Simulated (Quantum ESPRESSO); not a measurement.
# MnPd: turning two sublattices against each other, part 2 of 2

How does the energy of MnPd follow the angle between its sublattices, and is it a Heisenberg cosine?

Quantum ESPRESSO 7.5; LDA; plane waves with GBRV 1.5 LDA potentials, no spin-orbit coupling.

So far, largest spin moment in the atom's sphere (μB): step 2 (the collinear order that defines the sublattices) 3.79; step 3 (ferromagnetic, Kohn–Sham states 44, start moments [3.5, 3.5 …) 3.84.

### Step 4. Angle 0°, no penalty

The two sets tilt by half the angle to either side of z. A collinear state is stationary and needs no penalty.

File pw.in:

```
&CONTROL
  calculation = 'scf'
  prefix = 'pwscf'
  outdir = './tmp'
  pseudo_dir = './pseudo'
  disk_io = 'nowf'
/
&SYSTEM
  ibrav = 0
  celldm(1) = 8
  nat = 4
  ntyp = 2
  ecutwfc = 34
  ecutrho = 238
  nbnd = 82
  occupations = 'smearing'
  smearing = 'fd'
  degauss = 0.00734986
  noncolin = .true.
  starting_magnetization(1) = 0.2527
  angle1(1) = 0
  angle2(1) = 0
  starting_magnetization(2) = 0
/
&ELECTRONS
  conv_thr = 4d-08
  electron_maxstep = 150
  mixing_beta = 0.3
/
ATOMIC_SPECIES
Mn     54.9380 mn_lda_v1.5.uspp.F.UPF
Pd    106.4200 pd_lda_v1.4.uspp.F.UPF
CELL_PARAMETERS alat
   0.7346605768162    0.0000000000000    0.0000000000000
   0.0000000000000    0.7346605768162    0.0000000000000
   0.0000000000000    0.0000000000000    1.4693211536325
ATOMIC_POSITIONS crystal
Mn      0.0000000000    0.0000000000    0.0000000000
Mn      0.0000000000    0.0000000000    0.5000000000
Pd      0.5000000000    0.5000000000    0.2500000000
Pd      0.5000000000    0.5000000000    0.7500000000
K_POINTS automatic
6 6 3 0 0 0
```

On the command line:

```
> OMP_NUM_THREADS=1 mpirun -n 4 pw.x -nk 4 -in pw.in > pw.out
```

The program printed:

```text
[banner, memory and clock lines left out]
Program PWSCF v.7.5 starts

     Found identity + (  0.0000  0.0000 -0.5000) symmetry
     This is a supercell, fractional translations are disabled
     Message from routine setup:
     using ibrav=0 with symmetry is DISCOURAGED, use correct ibrav instead

     bravais-lattice index     =            0
     lattice parameter (alat)  =       8.0000  a.u.
     unit-cell volume          =     406.0319 (a.u.)^3
     number of atoms/cell      =            4
     number of atomic types    =            2
     number of electrons       =        62.00
     number of Kohn-Sham states=           82
     kinetic-energy cutoff     =      34.0000  Ry
     charge density cutoff     =     238.0000  Ry
     scf convergence threshold =      4.0E-08
     mixing beta               =       0.3000
     number of iterations used =            8  plain     mixing
     Exchange-correlation=  SLA  PZ   NOGX NOGC
                           (   1   1   0   0   0   0   0)
     Noncollinear calculation without spin-orbit

     [... lines left out ...]
     PseudoPot. # 1 for Mn read from file:
     mn_lda_v1.5.uspp.F.UPF
     Pseudo is Ultrasoft + core correction, Zval = 15.0

     PseudoPot. # 2 for Pd read from file:
     pd_lda_v1.4.uspp.F.UPF
     Pseudo is Ultrasoft + core correction, Zval = 16.0

     atomic species   valence    mass     pseudopotential
     Mn               15.00    54.93800     Mn( 1.00)
     Pd               16.00   106.42000     Pd( 1.00)

     16 Sym. Ops., with inversion, found

   Cartesian axes

     site n.     atom                  positions (alat units)
         1        Mn     tau(   1) = (   0.0000000   0.0000000   0.0000000  )
         2        Mn     tau(   2) = (   0.0000000   0.0000000   0.7346606  )
         3        Pd     tau(   3) = (   0.3673303   0.3673303   0.3673303  )
         4        Pd     tau(   4) = (   0.3673303   0.3673303   1.1019909  )

     number of k points=    20  Fermi-Dirac smearing, width (Ry)=  0.0073

     Dense  grid:    25113 G-vectors     FFT dimensions: (  30,  30,  60)

     Smooth grid:    10855 G-vectors     FFT dimensions: (  24,  24,  45)

     Check: negative core charge=   -0.000022
     Generating pointlists ...
     new r_m :   0.2624 (alat units)  2.0996 (a.u.) for type    1
     new r_m :   0.2624 (alat units)  2.0996 (a.u.) for type    2

     Initial potential from superposition of free atoms

     starting charge      59.9999, renormalised to      62.0000

     negative rho (up, down):  1.560E-01 0.000E+00

     atom number    1 relative position :    0.0000   0.0000   0.0000
     charge :    13.716414  (integrated on a sphere of radius 0.262)
     magnetization :          0.000000    0.000000    3.427039
     magnetization/charge:    0.000000    0.000000    0.249849
     polar coord.: r, theta, phi [deg] :     3.427039    0.000000  360.000000

     atom number    2 relative position :    0.0000   0.0000   0.7347
     charge :    13.716414  (integrated on a sphere of radius 0.262)
     magnetization :          0.000000    0.000000    3.427039
     magnetization/charge:    0.000000    0.000000    0.249849
     polar coord.: r, theta, phi [deg] :     3.427039    0.000000  360.000000

     atom number    3 relative position :    0.3673   0.3673   0.3673
     charge :    14.942914  (integrated on a sphere of radius 0.262)
     magnetization :          0.000000    0.000000    0.066521
     magnetization/charge:    0.000000    0.000000    0.004452
     polar coord.: r, theta, phi [deg] :     0.066521    0.000000  360.000000

     atom number    4 relative position :    0.3673   0.3673   1.1020
     charge :    14.942914  (integrated on a sphere of radius 0.262)
     magnetization :          0.000000    0.000000    0.066521
     magnetization/charge:    0.000000    0.000000    0.004452
     polar coord.: r, theta, phi [deg] :     0.066521    0.000000  360.000000

     Starting wfcs are  100 randomized atomic wfcs

     Self-consistent Calculation

     iteration #  1     ecut=    34.00 Ry     beta= 0.30
     Davidson diagonalization with overlap
     ethr =  1.00E-02,  avg # of iterations =  2.4

     negative rho (up, down):  1.541E-01 0.000E+00

     total energy              =    -817.95395435 Ry
     estimated scf accuracy    <       7.95582977 Ry

     total magnetization       =     0.00    -0.00     6.85 Bohr mag/cell
     absolute magnetization    =     6.86 Bohr mag/cell

     [... further iterations left out ...]

     iteration # 13     ecut=    34.00 Ry     beta= 0.30
     Davidson diagonalization with overlap
     ethr =  6.75E-11,  avg # of iterations =  2.0

     negative rho (up, down):  1.584E-01 0.000E+00

     atom number    1 relative position :    0.0000   0.0000   0.0000
     charge :    13.509052  (integrated on a sphere of radius 0.262)
     magnetization :          0.000000    0.000000    3.844337
     magnetization/charge:    0.000000    0.000000    0.284575
     polar coord.: r, theta, phi [deg] :     3.844337    0.000000  360.000000

     atom number    2 relative position :    0.0000   0.0000   0.7347
     charge :    13.509156  (integrated on a sphere of radius 0.262)
     magnetization :         -0.000000    0.000000    3.844335
     magnetization/charge:   -0.000000    0.000000    0.284573
     polar coord.: r, theta, phi [deg] :     3.844335    0.000000  360.000000

     atom number    3 relative position :    0.3673   0.3673   0.3673
     charge :    14.322614  (integrated on a sphere of radius 0.262)
     magnetization :          0.000000   -0.000000    0.345132
     magnetization/charge:    0.000000   -0.000000    0.024097
     polar coord.: r, theta, phi [deg] :     0.345132    0.000000  360.000000

     atom number    4 relative position :    0.3673   0.3673   1.1020
     charge :    14.322614  (integrated on a sphere of radius 0.262)
     magnetization :         -0.000000   -0.000000    0.345132
     magnetization/charge:   -0.000000   -0.000000    0.024097
     polar coord.: r, theta, phi [deg] :     0.345132    0.000000  360.000000

     End of self-consistent calculation

     [... lines left out ...]
     the Fermi energy is    16.1472 ev

!    total energy              =    -819.93706341 Ry
     estimated scf accuracy    <       0.00000003 Ry
     smearing contrib. (-TS)   =      -0.00697342 Ry
     internal energy E=F+TS    =    -819.93008999 Ry

     The total energy is F=E-TS. E is the sum of the following terms:
     one-electron contribution =    -297.11337181 Ry
     hartree contribution      =     187.43826110 Ry
     xc contribution           =    -114.85439277 Ry
     ewald contribution        =    -595.40058651 Ry

     total magnetization       =    -0.00    -0.00     8.68 Bohr mag/cell
     absolute magnetization    =     8.77 Bohr mag/cell

     convergence has been achieved in  13 iterations
```

It took 25 s on 4 MPI ranks of Arm Neoverse V2, shared host; peak memory 0.44 GiB; 99 s of CPU time.

Spin moment in the atom's sphere by atom:

```
atom  x (μB)  y (μB)  z (μB)  size
 Mn1    0.00    0.00    3.84  3.84
 Mn2    0.00    0.00    3.84  3.84
 Pd3    0.00    0.00    0.35  0.35
 Pd4    0.00    0.00    0.35  0.35
```

Numbers from this step:

| Quantity | Value |
| --- | --- |
| smearing term TS | 0.09488 eV |
| magnetization | 0, 0, 8.679 μB |
| absolute magnetization | 8.766 μB |
| final state | ferromagnetic |

### Step 5. Angle 45°, lambda 0.5 Ry

A penalty pulls the polar angle of each moment to the typed one; its size and its azimuth are free.

pw.in, as its differences from that of step 4:

```diff
@@ -11,3 +11,3 @@
   nat = 4
-  ntyp = 2
+  ntyp = 3
   ecutwfc = 34
@@ -20,5 +20,12 @@
   starting_magnetization(1) = 0.2527
-  angle1(1) = 0
+  angle1(1) = 22.5
   angle2(1) = 0
-  starting_magnetization(2) = 0
+  starting_magnetization(2) = 0.2527
+  angle1(2) = 22.5
+  angle2(2) = 180
+  starting_magnetization(3) = 0.02
+  angle1(3) = 0
+  angle2(3) = 0
+  constrained_magnetization = 'atomic direction'
+  lambda = 0.5
 /
@@ -30,3 +37,4 @@
 ATOMIC_SPECIES
-Mn     54.9380 mn_lda_v1.5.uspp.F.UPF
+Mn1    54.9380 mn_lda_v1.5.uspp.F.UPF
+Mn2    54.9380 mn_lda_v1.5.uspp.F.UPF
 Pd    106.4200 pd_lda_v1.4.uspp.F.UPF
@@ -37,4 +45,4 @@
 ATOMIC_POSITIONS crystal
-Mn      0.0000000000    0.0000000000    0.0000000000
-Mn      0.0000000000    0.0000000000    0.5000000000
+Mn1     0.0000000000    0.0000000000    0.0000000000
+Mn2     0.0000000000    0.0000000000    0.5000000000
 Pd      0.5000000000    0.5000000000    0.2500000000
```

The program printed:

```text
     [... lines left out ...]
Program PWSCF v.7.5 starts
     [... lines left out ...]
     number of atoms/cell      =            4
     [... lines left out ...]
     number of electrons       =        62.00
     number of Kohn-Sham states=           82
     kinetic-energy cutoff     =      34.0000  Ry
     charge density cutoff     =     238.0000  Ry
     scf convergence threshold =      4.0E-08
     [... lines left out ...]
     Noncollinear calculation without spin-orbit
     [... lines left out ...]
      4 Sym. Ops., with inversion, found
     [... lines left out ...]
     number of k points=    40  Fermi-Dirac smearing, width (Ry)=  0.0073
     [... lines left out ...]
     iteration # 14     ecut=    34.00 Ry     beta= 0.30
     [... lines left out ...]
     constraint energy (Ry) =      0.00001211
     atom number    1 relative position :    0.0000   0.0000   0.0000
     [... lines left out ...]
     magnetization :          1.499311   -0.000000    3.529500
     [... lines left out ...]
     atom number    2 relative position :    0.0000   0.0000   0.7347
     [... lines left out ...]
     magnetization :         -1.499309   -0.000000    3.529501
     [... lines left out ...]
     atom number    3 relative position :    0.3673   0.3673   0.3673
     [... lines left out ...]
     magnetization :          0.000001    0.000000    0.309302
     [... lines left out ...]
     atom number    4 relative position :    0.3673   0.3673   1.1020
     [... lines left out ...]
     magnetization :          0.000001   -0.000000    0.309302
     [... lines left out ...]
     the Fermi energy is    16.1502 ev
!    total energy              =    -819.93759991 Ry
     estimated scf accuracy    <       0.00000001 Ry
     smearing contrib. (-TS)   =      -0.00685146 Ry
     [... lines left out ...]
     total magnetization       =     0.00     0.00     7.95 Bohr mag/cell
     absolute magnetization    =     8.69 Bohr mag/cell
     [... lines left out ...]
     convergence has been achieved in  14 iterations
```

Wall time 53 s (4 MPI ranks); peak memory 0.52 GiB.

Spin moment in the atom's sphere by atom:

```
atom  x (μB)  y (μB)  z (μB)  size
 Mn1    1.50    0.00    3.53  3.83
 Mn2   -1.50    0.00    3.53  3.83
 Pd3    0.00    0.00    0.31  0.31
 Pd4    0.00    0.00    0.31  0.31
```

Read from the output:

```yaml
smearing_term_ts: 0.09322 eV
magnetization: 0, 0, 7.949 μB
absolute_magnetization: 8.689 μB
penalty_energy: 0.1648 meV
final_state: non-collinear
```

### Step 6. Angle 90°, lambda 0.5 Ry

pw.in, as its differences from that of step 5:

```diff
@@ -20,8 +20,8 @@
   starting_magnetization(1) = 0.2527
-  angle1(1) = 22.5
+  angle1(1) = 45
   angle2(1) = 0
   starting_magnetization(2) = 0.2527
-  angle1(2) = 22.5
+  angle1(2) = 45
   angle2(2) = 180
-  starting_magnetization(3) = 0.02
+  starting_magnetization(3) = 0.015
   angle1(3) = 0
```

The program printed:

```text
     [... lines left out ...]
Program PWSCF v.7.5 starts
     [... lines left out ...]
     number of atoms/cell      =            4
     [... lines left out ...]
     number of electrons       =        62.00
     number of Kohn-Sham states=           82
     kinetic-energy cutoff     =      34.0000  Ry
     charge density cutoff     =     238.0000  Ry
     scf convergence threshold =      4.0E-08
     [... lines left out ...]
     Noncollinear calculation without spin-orbit
     [... lines left out ...]
      4 Sym. Ops., with inversion, found
     [... lines left out ...]
     number of k points=    40  Fermi-Dirac smearing, width (Ry)=  0.0073
     [... lines left out ...]
     iteration # 14     ecut=    34.00 Ry     beta= 0.30
     [... lines left out ...]
     constraint energy (Ry) =      0.00000462
     atom number    1 relative position :    0.0000   0.0000   0.0000
     [... lines left out ...]
     magnetization :          2.705447    0.000000    2.689078
     [... lines left out ...]
     atom number    2 relative position :    0.0000   0.0000   0.7347
     [... lines left out ...]
     magnetization :         -2.705445   -0.000000    2.689077
     [... lines left out ...]
     atom number    3 relative position :    0.3673   0.3673   0.3673
     [... lines left out ...]
     magnetization :          0.000001   -0.000000    0.218588
     [... lines left out ...]
     atom number    4 relative position :    0.3673   0.3673   1.1020
     [... lines left out ...]
     magnetization :          0.000001    0.000000    0.218588
     [... lines left out ...]
     the Fermi energy is    16.1550 ev
!    total energy              =    -819.93896953 Ry
     estimated scf accuracy    <          5.2E-09 Ry
     smearing contrib. (-TS)   =      -0.00649146 Ry
     [... lines left out ...]
     total magnetization       =     0.00    -0.00     6.01 Bohr mag/cell
     absolute magnetization    =     8.49 Bohr mag/cell
     [... lines left out ...]
     convergence has been achieved in  14 iterations
```

Wall time 54 s (4 MPI ranks); peak memory 0.52 GiB; 3.6 min of CPU time.

Read from the output:

* smearing term TS: 0.08832 eV
* magnetization: 0, 0, 6.012 μB
* absolute magnetization: 8.494 μB
* penalty energy: 0.0629 meV
* final state: non-collinear
* largest moment: 3.815 μB

### Step 7. Angle 180°, no penalty

pw.in, as its differences from that of step 6:

```diff
@@ -20,12 +20,8 @@
   starting_magnetization(1) = 0.2527
-  angle1(1) = 45
+  angle1(1) = 90
   angle2(1) = 0
   starting_magnetization(2) = 0.2527
-  angle1(2) = 45
+  angle1(2) = 90
   angle2(2) = 180
-  starting_magnetization(3) = 0.015
-  angle1(3) = 0
-  angle2(3) = 0
-  constrained_magnetization = 'atomic direction'
-  lambda = 0.5
+  starting_magnetization(3) = 0
 /
```

The program printed:

```text
     [... lines left out ...]
Program PWSCF v.7.5 starts
     [... lines left out ...]
     number of atoms/cell      =            4
     [... lines left out ...]
     number of electrons       =        62.00
     number of Kohn-Sham states=           82
     kinetic-energy cutoff     =      34.0000  Ry
     charge density cutoff     =     238.0000  Ry
     scf convergence threshold =      4.0E-08
     [... lines left out ...]
     Noncollinear calculation without spin-orbit
     [... lines left out ...]
      8 Sym. Ops., with inversion, found
     [... lines left out ...]
     number of k points=    32  Fermi-Dirac smearing, width (Ry)=  0.0073
     [... lines left out ...]
     iteration # 13     ecut=    34.00 Ry     beta= 0.30
     [... lines left out ...]
     atom number    1 relative position :    0.0000   0.0000   0.0000
     [... lines left out ...]
     magnetization :          3.789437   -0.000000    0.000000
     [... lines left out ...]
     atom number    2 relative position :    0.0000   0.0000   0.7347
     [... lines left out ...]
     magnetization :         -3.789438   -0.000000   -0.000000
     [... lines left out ...]
     atom number    3 relative position :    0.3673   0.3673   0.3673
     [... lines left out ...]
     magnetization :         -0.000007    0.000000    0.000000
     [... lines left out ...]
     atom number    4 relative position :    0.3673   0.3673   1.1020
     [... lines left out ...]
     magnetization :         -0.000007   -0.000000   -0.000000
     [... lines left out ...]
     the Fermi energy is    16.1313 ev
!    total energy              =    -819.93965256 Ry
     estimated scf accuracy    <       0.00000001 Ry
     smearing contrib. (-TS)   =      -0.00835425 Ry
     [... lines left out ...]
     total magnetization       =    -0.00    -0.00    -0.00 Bohr mag/cell
     absolute magnetization    =     8.11 Bohr mag/cell
     convergence has been achieved in  13 iterations
```

Wall time 40 s (4 MPI ranks); peak memory 0.5 GiB; 2.7 min of CPU time.

This step gave:

- smearing term TS: 0.1137 eV
- magnetization: 0, 0, 0 μB
- absolute magnetization: 8.106 μB
- final state: antiferromagnetic
- largest moment: 3.789 μB

### Step 8. The angles together

Not every run of the table is shown above.

Canting:

```
lambda (Ry)  typed angle (degrees)  final angle (degrees)  energy less that at the first angle (meV a seeded atom)  penalty energy, not in the total (meV a cell)  largest site moment (μB)  CPU time (s)
          -                      0                      0                                                        0                                              0                     3.844         98.78
        0.5                     45                  46.03                                                    -3.65                                         0.1648                     3.835         210.5
        0.5                     90                  90.35                                                   -12.97                                        0.06286                     3.815           214
        0.5                    135                    135                                                   -17.32                                       0.001633                     3.795         213.2
          -                    180                    180                                                   -17.61                                              0                     3.789         160.4
```

A fit to E = E0 − A cos θ − B cos² θ gives A = -9.14 meV and B = -3.95 meV a seeded atom.

### Step 9. Results

| Quantity | Value |
| --- | --- |
| angle of lowest energy | 180° |
| range of the energy | 17.6 meV a seeded atom |
| range of the largest moment | 3.79 to 3.84 μB |
| bilinear coefficient A | -9.14 meV |
| biquadratic coefficient B | -3.95 meV |

In words: The penalty holds the angles within 1.0° of the typed ones. A is negative, so opposed sublattices are favoured; B is 0.43 of it in size and favours perpendicular moments, a term beyond the Heisenberg model. The largest moment changes by 1.4 % over the angles. This holds for the two sublattices of this cell; other orders were not tried. Without spin–orbit coupling only the angle between the moments matters. The mesh is coarse, so differences of some ten meV can be noise where moments are itinerant. Energies are free energies at an electronic temperature of 1160 K, which lowers moments and differences where the moments are itinerant. The cutoff lies under the 40 Ry that these files are usually run at.

[Logs and program files are shortened in this print: banners, set-up blocks, solver, clock and traceback lines can be left out without a mark of their own.]

[Logs are printed without paths, hosts, clocks, repeated set-up lines and the standing remarks that a program may print on its own settings, such as how far it seeks lower states.]

[Hosts, paths, dates, database ids (printed as entryN), source tags and the programs' standing remarks are cut or masked in the printed files.]

[Where a cell is said to come from a database of computed structures, the database is the Materials Project.]
